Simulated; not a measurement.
## What other settings do to the phonons of Hf (Im-3m, 1 atom in the cell)

Aim: a phonon run on Hf (Im-3m, 1 atom in the cell) at the usual settings, then tests of other inputs against it.

Main program and level: unnamed code; DFT LDA, scalar-relativistic, plane waves, norm-conserving pseudopotentials.

This is not the structure that Hf takes at ambient pressure and room temperature (hexagonal, No. 194); it is a model or a phase of other conditions.

## 1. The structure

It takes space group Im-3m (No. 229, cubic). Conventional cell: a = 3.429 Å, b = 3.429 Å, c = 3.429 Å, α = 90.00°, β = 90.00°, γ = 90.00°. Nearest to Hf lie 8 Hf at 2.97 Å.

Coordinates:

```cif
data_structure
_symmetry_space_group_name_H-M 'Im-3m'
_symmetry_Int_Tables_number 229
_cell_length_a 3.4290
_cell_length_b 3.4290
_cell_length_c 3.4290
_cell_angle_alpha 90.000
_cell_angle_beta 90.000
_cell_angle_gamma 90.000
_cell_volume 40.32
loop_
_atom_site_label
_atom_site_type_symbol
_atom_site_symmetry_multiplicity
_atom_site_Wyckoff_symbol
_atom_site_fract_x
_atom_site_fract_y
_atom_site_fract_z
_atom_site_occupancy
Hf1 Hf 2 a 0.00000 0.00000 0.00000 1
```

## 2. Response at finite wavevector

The cell comes from relaxations at this level that are not shown. Stability and thermal properties need the whole zone. Linear response on a 4×4×4 q mesh gives force constants as far as a supercell of that size would.

input.yaml

```yaml
crystal:
  lattice:
    - [-1.7144954714, 1.7144954714, 1.7144954714]
    - [1.7144954714, -1.7144954714, 1.7144954714]
    - [1.7144954714, 1.7144954714, -1.7144954714]
  atoms:
    - { symbol: Hf, position: [0.0, 0.0, 0.0] }
kpoints:
  mp_grid: { grid: [16, 16, 16] }
hamiltonian:
  xc: lda
  pseudopotentials: { kind: nc }
scf:
  occupations: { method: methfessel_paxton, width: 0.15 }
output:
  eigenvalues: true
phonons:
  method: dfpt
  qmesh: [4, 4, 4]
  temperatures: { t_max: 1000, t_step: 50 }
  qpath:
    path:
      - [[0.0, 0.0, 0.0], [0.5, -0.5, 0.5], [0.0, 0.0, 0.5], [0.0, 0.0, 0.0], [0.25, 0.25, 0.25], [0.5, -0.5, 0.5]]
      - [[0.25, 0.25, 0.25], [0.0, 0.0, 0.5]]
    npoints: 10
```

Run with:

```bash
$ dft run input.yaml --threads 4 --pin off --max-ram 7168MiB --backend cpu --events-out ev --progress --plain --runs-dir out
```

Log:

```text
Engine: dft, aarch64-unknown-linux-gnu
Pseudopotentials: kind: nc
Pseudopotential: Hf, nc, valence charge 12, recommended cutoff 789.130201 eV (normal), Hf.nc.paw (PseudoDojo's, or run here from an input of PseudoDojo's: the run reads no file of this project's for it)
Functional definition: SPW92
  exchange = slater_x
  correlation = pw_c
Crystal: 1 atoms, lattice volume = 20.159 Å³
Basis set: ecut = 789.130201 eV, 959 PW (Γ), exchange–correlation on 60×60×60 points (8 copies of the dense FFT grid, shifted against one another)
Bands: 10, of which v1, the nominal top of the filled ones, is band 6 counted from 1 (5 counted from 0)
Symmetry: 48 space group operations
k-points: 145 of 4096
Non-local potential: Hf, projectors of the file, l = 0: 2, l = 1: 2, l = 2: 2, l = 3: 2
Initial density: superposition of atomic densities (chi_scale 0.1, normalization cell)
Initial wavefunctions: pseudopotential atomic-orbital guess
Functional: x = slater, c = lda
SCF iter   1: F=—  HF=-1535.920763 eV  |F-HF|=—  |Δ(HF+E_count)|=         —  Δρ=2.39e-2  dr2=1.48e-1  ethr=3.10e-3  ⟨swp⟩=6.2  Hψ=10587  notcnv=0
preconditioner: auto → none  [metal: Δε(μ)=0.017 eV  Ē_g=6.447 eV  σ=0.150 eV  W_gap=0.10  n_scr=0 (ndim 8)  ℏωp=16.5 eV  f_vac=0.000  D(μ)=1.41/eV (n_scr^D=12)]
SCF iter   2: F=—  HF=-1535.861843 eV  |F-HF|=—  |Δ(HF+E_count)|=   5.89e-2  S|Δr|=    0.00e0  Δρ=7.98e-3  dr2=1.08e-2  ethr=1.23e-3  ⟨swp⟩=2.9  Hψ=3577  notcnv=0  defer=13
SCF iter   3: F=—  HF=-1535.859014 eV  |F-HF|=—  |Δ(HF+E_count)|=   2.83e-3  S|Δr|=    0.00e0  Δρ=2.07e-3  dr2=3.38e-4  ethr=9.04e-5  ⟨swp⟩=2.8  Hψ=2196  notcnv=0  defer=13
SCF iter   4: F=—  HF=-1535.859018 eV  |F-HF|=—  |Δ(HF+E_count)|=   3.97e-6  S|Δr|=    0.00e0  Δρ=1.32e-4  dr2=1.20e-6  ethr=2.82e-6  ⟨swp⟩=2.2  Hψ=1940  notcnv=0  defer=13
SCF iter   5: F=—  HF=-1535.859019 eV  |F-HF|=—  |Δ(HF+E_count)|=   1.32e-6  S|Δr|=    0.00e0  Δρ=1.36e-5  dr2=1.97e-8  ethr=1.00e-8  ⟨swp⟩=3.0  Hψ=2880  notcnv=0  defer=13
SCF iter   6: F=—  HF=-1535.859019 eV  |F-HF|=—  |Δ(HF+E_count)|=   1.54e-9  S|Δr|=    0.00e0  Δρ=2.01e-6  dr2=1.01e-9  ethr=1.64e-10  ⟨swp⟩=2.9  Hψ=2686  notcnv=0  defer=13
SCF iter   7: F=—  HF=-1535.859019 eV  |F-HF|=—  |Δ(HF+E_count)|=  4.57e-10  S|Δr|=    0.00e0  Δρ=2.39e-7  dr2=1.34e-11  ethr=8.41e-12  ⟨swp⟩=2.6  Hψ=2447  notcnv=0  defer=13
SCF iter   8: F=-1535.859019 eV  HF=-1535.859019 eV  |F-HF|=0.00e0  |Δ(HF+E_count)|=  5.91e-12  S|Δr|=    0.00e0  Δρ=2.76e-8  dr2=1.91e-13  ethr=1.00e-12  ⟨swp⟩=9.8  Hψ=9362  notcnv=0
SCF 1 converged in 8 iterations: F = -1535.859019 eV  dr2 = 1.91e-13
NSCF: frozen V_eff on 145 k-points
WARN: eigensolver did not converge in 6 slots of this pass, the one above among them; of largest residual over every band (k=70): 1 band(s) unlocked (lowest unlocked band 9, counted from 0; max residual 4.41e-4 eV among the unlocked bands, 4.41e-4 eV over every band); of lowest unlocked band (k=25): band 9
NSCF: frozen V_eff on 349 k-points
DFPT response loops at q = (0, 0, 0) (fractional): preconditioner auto → Kerker (q_TF=auto, 2.502 Å⁻¹) (partly filled bands, converged f_vac=0.000); β = 1.00, the filter's whole step (`scf.mixing.beta` (0.50) is not read by the response loops under this deck's `scf.mixing.preconditioner`; to damp them name `kerker` or `kerker_dos`, under which they read `scf.mixing.beta`, and type it under 1.00, their step now; both keys bind the ground state too); Broyden in place of MSR1
NSCF: frozen V_eff on 4352 k-points
DFPT response loops at q = (0, 0, 0.25) (fractional): mixed as the last ones told, above
NSCF: frozen V_eff on 2196 k-points
DFPT response loops at q = (0, 0, -0.5) (fractional): mixed as the last ones told, above
NSCF: frozen V_eff on 8192 k-points
DFPT response loops at q = (0, 0.25, 0.25) (fractional): mixed as the last ones told, above
NSCF: frozen V_eff on 1178 k-points
DFPT response loops at q = (0.25, 0.25, 0.25) (fractional): mixed as the last ones told, above
NSCF: frozen V_eff on 2320 k-points
DFPT response loops at q = (0.25, 0.25, -0.25) (fractional): mixed as the last ones told, above
NSCF: frozen V_eff on 4352 k-points
DFPT response loops at q = (0.25, -0.5, -0.5) (fractional): mixed as the last ones told, above
NSCF: frozen V_eff on 698 k-points
DFPT response loops at q = (-0.5, -0.5, -0.5) (fractional): mixed as the last ones told, above
SCF converged after 8 iterations
Stability not checked: this state was not tested for a lower state beside it, because cold or Methfessel-Paxton smearing, or corrected tetrahedra, fill the levels in a way that the test cannot read (fill_not_monotonic; see scf.lower_state_search)
Free energy (F): -1535.859019 eV
Harris-Foulkes:  -1535.859019 eV  (|F-HF|=0.00e0)
Internal energy: -1535.858587 eV  (E = F + TS)
E sigma→0 (E₀):  -1535.858911 eV
Entropy (-TS):   -0.000432 eV (-0.432 meV/atom)
Fermi energy:    15.697506 eV
--- Per-component energies (eV) ---
  E_band       = -120.974578
  E_kinetic    = 398.097578
  E_local      = -695.885478  (includes V_loc(G=0)·N_el)
  E_nonlocal   = 69.038916
  E_hartree    = 179.028376
  E_xc         = -385.795514
  E_vxc        = -250.282356  (∫ρ·V_xc dr)
  E_ewald      = -1100.342465
  E_smearing   = -0.000432  (= −TS)
  E_closure    = 0.000000  (closes the sum)
  Σ components = -1535.859019   (vs F -1535.859019, Δ=0.00e0)
--- Band table (eV; the first three rows and the last of 145) ---
  k-point 0: bands = ["-45.5453", "-13.6800", "-13.6800", "-13.6800", "8.3594", "17.2207", "17.2207", "17.2207", "20.3323", "20.3323"]
  k-point 1: bands = ["-45.5412", "-13.7285", "-13.6946", "-13.6803", "8.5243", "17.1044", "17.1799", "17.3847", "20.1360", "20.3297"]
  k-point 2: bands = ["-45.5294", "-13.8644", "-13.7362", "-13.6812", "8.9981", "16.7932", "17.0030", "17.8708", "19.7830", "20.3362"]
  k-point 144: bands = ["-45.3556", "-14.4832", "-14.4832", "-14.4832", "12.6512", "12.6512", "23.2352", "23.2352", "23.2352", "23.8393"]
--- Phonons (Γ-DFPT): 1 representative perturbation + reference (Σ response iterations 2) ---
  ASR residual: 7.403e-5 → 0.000e0 eV/Å²; symmetrization residual: 4.066e-20 eV/Å²
  ASR residual per site (eV/Å²): 7.40e-5
  Γ frequencies (cm⁻¹): 0.00 0.00 0.00
--- Phonons (arbitrary-q DFPT): 8 irreducible q on the 4×4×4 mesh ---
  q = [0.0000, 0.0000, 0.0000] (star 1, of the zone-centre solve; hermiticity 2.39e-24, symmetrization 9.15e-16): -0.00 -0.00 -0.00
  q = [0.0000, 0.0000, 0.2500] (star 12, 2 solved perturbations in 3336 linear systems a pass and spin channel, the states on 2176 of 4096 k-point pairs; hermiticity 8.06e-14, symmetrization 4.93e-14, the responses' own estimated error 3.4e-4 eV/Å²): -41.74 54.21 94.25
  q = [0.0000, 0.0000, -0.5000] (star 6, 2 solved perturbations in 1719 linear systems a pass and spin channel, the states on 1098 of 4096 k-point pairs; hermiticity 3.11e-14, symmetrization 1.31e-13, the responses' own estimated error 3.8e-4 eV/Å²): -85.24 82.00 85.52
  q = [0.0000, 0.2500, 0.2500] (star 24, 2 solved perturbations in 6272 linear systems a pass and spin channel, the states on 4096 of 4096 k-point pairs; hermiticity 1.28e-5, symmetrization 6.79e-14, the responses' own estimated error 3.2e-4 eV/Å²): -53.64 58.06 110.36
  q = [0.2500, 0.2500, 0.2500] (star 2, 1 solved perturbation on 589 of 4096 k-point pairs; hermiticity 3.56e-13, symmetrization 3.56e-12, the responses' own estimated error 3.5e-4 eV/Å²): -27.98 -27.98 -27.98
  q = [0.2500, 0.2500, -0.2500] (star 6, 2 solved perturbations in 1808 linear systems a pass and spin channel, the states on 1160 of 4096 k-point pairs; hermiticity 3.22e-13, symmetrization 1.07e-13, the responses' own estimated error 4.0e-4 eV/Å²): 71.47 87.26 87.26
  q = [0.2500, -0.5000, -0.5000] (star 12, 2 solved perturbations in 3336 linear systems a pass and spin channel, the states on 2176 of 4096 k-point pairs; hermiticity 8.08e-14, symmetrization 1.96e-14, the responses' own estimated error 4.2e-4 eV/Å²): 97.35 116.27 118.15
  q = [-0.5000, -0.5000, -0.5000] (star 1, 1 solved perturbation on 349 of 4096 k-point pairs; hermiticity 1.32e-14, symmetrization 3.58e-14, the responses' own estimated error 3.2e-4 eV/Å²): 140.83 140.83 140.83
  sum rule: each row above includes the acoustic sum rule's correction from the zone centre's row sums; it moved no ω² by more than (0.34 cm⁻¹)²
  mesh force constants: q→R imaginary residual 0.00e0; ASR residual 7.403e-5 → 0.000e0 eV/Å²; symmetrization residual 3.109e-15 eV/Å²
  interpolated dispersion: 62 rows × 3 modes
  density of states and harmonic sums: on the 28×28×28 q-mesh, interpolated from the force constants of a 4×4×4 supercell (no non-analytic term)
  largest difference from the sums on the solved wave vectors: F 4.73e-2 eV, S 5.89e-5 and C_V 1.20e-5 eV/K
  zero-point energy: 0.012358 eV/cell   skipped modes (ω ≤ 0): 408, of them read as no rigid motion or as one in doubt: 405 (6.620e-1 modes/cell left out, lowest -85.27 cm⁻¹)   left out of the sums: 2.21e-1 of the cell's modes: C_V's classical limit lies that fraction below 3 k_B per atom; for a crystal, a wire or a layer, F and S can be off by more, and a phonons.interpolated_qmesh denser along its periods is the remedy for the sampling
```

It took 4.6 min on 4 threads of Arm Neoverse N1, shared host; peak memory 4 GiB; 12 min of CPU time.

The column dr2 measures how far the density is from self-consistency, as an energy; F and HF (Harris–Foulkes) agree once it is small.

This step gave:

| Item | Value |
| --- | --- |
| volume per atom | 20.16 Å³ |
| gap on the k-mesh | 0 eV |
| sum-rule residual before enforcement | 7.40e-5 eV/Å² |
| lowest frequency on the path | -85.27 cm⁻¹ |
| highest frequency on the path or at a solved wavevector | 140.8 cm⁻¹ |
| lowest mode on the q mesh (acoustic modes at Γ apart) | -85.24 cm⁻¹ |

Frequencies (cm⁻¹) solved at each irreducible wavevector; negative means imaginary. Frequencies by wavevector, by row:

```tsv
q in reciprocal lattice units	star	mode 1	mode 2	mode 3
0 0 0	1	0	0	0
0 0 0.25	12	-41.7	54.2	94.2
0 0 -0.5	6	-85.2	82	85.5
0 0.25 0.25	24	-53.6	58.1	110.4
0.25 0.25 0.25	2	-28	-28	-28
0.25 0.25 -0.25	6	71.5	87.3	87.3
0.25 -0.5 -0.5	12	97.3	116.3	118.2
-0.5 -0.5 -0.5	1	140.8	140.8	140.8
```

Symmetry leaves 8 wavevectors to solve. The lowest mode among them, the acoustic zeros apart, lies at q = (0, 0, -0.5) and is imaginary, 85.2i cm⁻¹, so the energy falls along it.

## 3. Test: a typed displacement of 0.0005 Å

The change under test: a typed displacement of 0.0005 Å. A short step drowns in force noise and a long one picks up anharmonic terms. Against the base run the input also has finite displacements, to which this key belongs, in place of linear response, in a 2×2×2 supercell.

Changes to input.yaml since step 2:

```diff
@@ -17,4 +17,4 @@
 phonons:
-  method: dfpt
-  qmesh: [4, 4, 4]
+  method: fd
+  supercell: [2, 2, 2]
   temperatures: { t_max: 1000, t_step: 50 }
@@ -25 +25,2 @@
     npoints: 10
+  amplitude: 0.0005
```

Log:

```text
[...]
Crystal: 8 atoms, lattice volume = 161.272 Å³
Basis set: ecut = 789.130201 eV, 8151 PW (Γ)
Bands: 62, of which v1, the nominal top of the filled ones, is band 48 counted from 1 (47 counted from 0)
Symmetry: 384 space group operations
k-points: 29 of 512
[...]
SCF iter   1: F=—  HF=-12286.872153 eV  |F-HF|=—  |Δ(HF+E_count)|=         —  Δρ=2.82e-8  dr2=1.42e-12  ethr=1.00e-12  ⟨swp⟩=3.6  Hψ=4840  notcnv=0
[...]
SCF iter   2: F=-12286.872153 eV  HF=-12286.872153 eV  |F-HF|=1.82e-12  |Δ(HF+E_count)|=  3.64e-12  S|Δr|=    0.00e0  Δρ=1.57e-8  dr2=4.58e-13  ethr=1.00e-12  ⟨swp⟩=5.4  Hψ=7178  notcnv=0
SCF 1 converged in 2 iterations: F = -12286.872153 eV  dr2 = 4.58e-13
Symmetry: 8 space group operations
k-points: 59 of 512 (time reversal used)
iter 1 solved again at ethr=2.56e-9 eV; its pass at ethr=3.10e-3 eV (dr2=2.45e-6 eV) is discarded
[...]
SCF iter   7: F=-12286.872153 eV  HF=-12286.872153 eV  |F-HF|=1.82e-12  |Δ(HF+E_count)|=  1.82e-12  S|Δr|=    0.00e0  Δρ=4.85e-9  dr2=5.85e-14  ethr=1.00e-12  ⟨swp⟩=7.0  Hψ=16416  notcnv=0
SCF 2 converged in 7 iterations: F = -12286.872153 eV  dr2 = 5.85e-14
SCF converged after 2 iterations
[...]
Free energy (F): -12286.872153 eV
[...]
Internal energy: -12286.868698 eV  (E = F + TS)
E sigma→0 (E₀):  -12286.871289 eV
Entropy (-TS):   -0.003455 eV (-0.432 meV/atom)
Fermi energy:    15.697506 eV
[...]
--- Band table (eV; the first three rows and the last of 29) ---
  k-point 0: bands = [... 44 lower, 14.9556, 14.9556, 14.9556, 17.2207, 17.2207, 17.2207, 17.3170, 17.3170, ... 10 higher]
  k-point 1: bands = [... 44 lower, 14.9924, 15.0225, 15.1201, 16.9635, 16.9829, 17.0562, 17.0562, 17.0562, ... 10 higher]
  k-point 2: bands = [... 44 lower, 15.0664, 15.2185, 15.6075, 16.1665, 16.3821, 16.4469, 16.4469, 16.4469, ... 10 higher]
  k-point 28: bands = [... 44 lower, 15.4003, 15.4003, 15.4003, 15.4003, 15.4003, 15.4003, 17.5972, 17.5972, ... 10 higher]
--- Phonons: 1 displaced member + reference (amplitude 0.0005 Å, Σ member SCF iterations 7) ---
  symmetry images taken by strict's conditions (phonons.symmetry_images: auto; settled by no image being taken that strict refuses); asymmetry of the core-correction force 1.8e-14 eV/Å at the most on a site, 1.2e-13 eV/Å summed over every site of the supercell
  ASR residual: 5.302e-5 → 0.000e0 eV/Å²; symmetrization residual: 3.553e-15 eV/Å²
  largest component of a force at the reference: 2.0e-29 eV/Å
  ASR residual per site (eV/Å²): 5.30e-5
  Γ frequencies (cm⁻¹): 0.00 0.00 0.00
[...]
```

Run time: 72 s. Hardware: 4 threads; peak memory 1.5 GiB.

Numbers from this step:

- atoms in the supercell: 8
- sum-rule residual before enforcement: 5.30e-5 eV/Å²
- lowest frequency on the path: -85.24 cm⁻¹

With no gap, or one that is small against the smearing, the frequencies hang on the k mesh and the smearing, most of all near Kohn anomalies.

[end of part 1 of 2]

[Logs are printed without paths, hosts, clocks, repeated set-up lines and the standing remarks that a program may print on its own settings, such as how far it seeks lower states.]

[Hosts, paths, dates, database ids (printed as entryN), source tags and the programs' standing remarks are cut or masked in the printed files.]
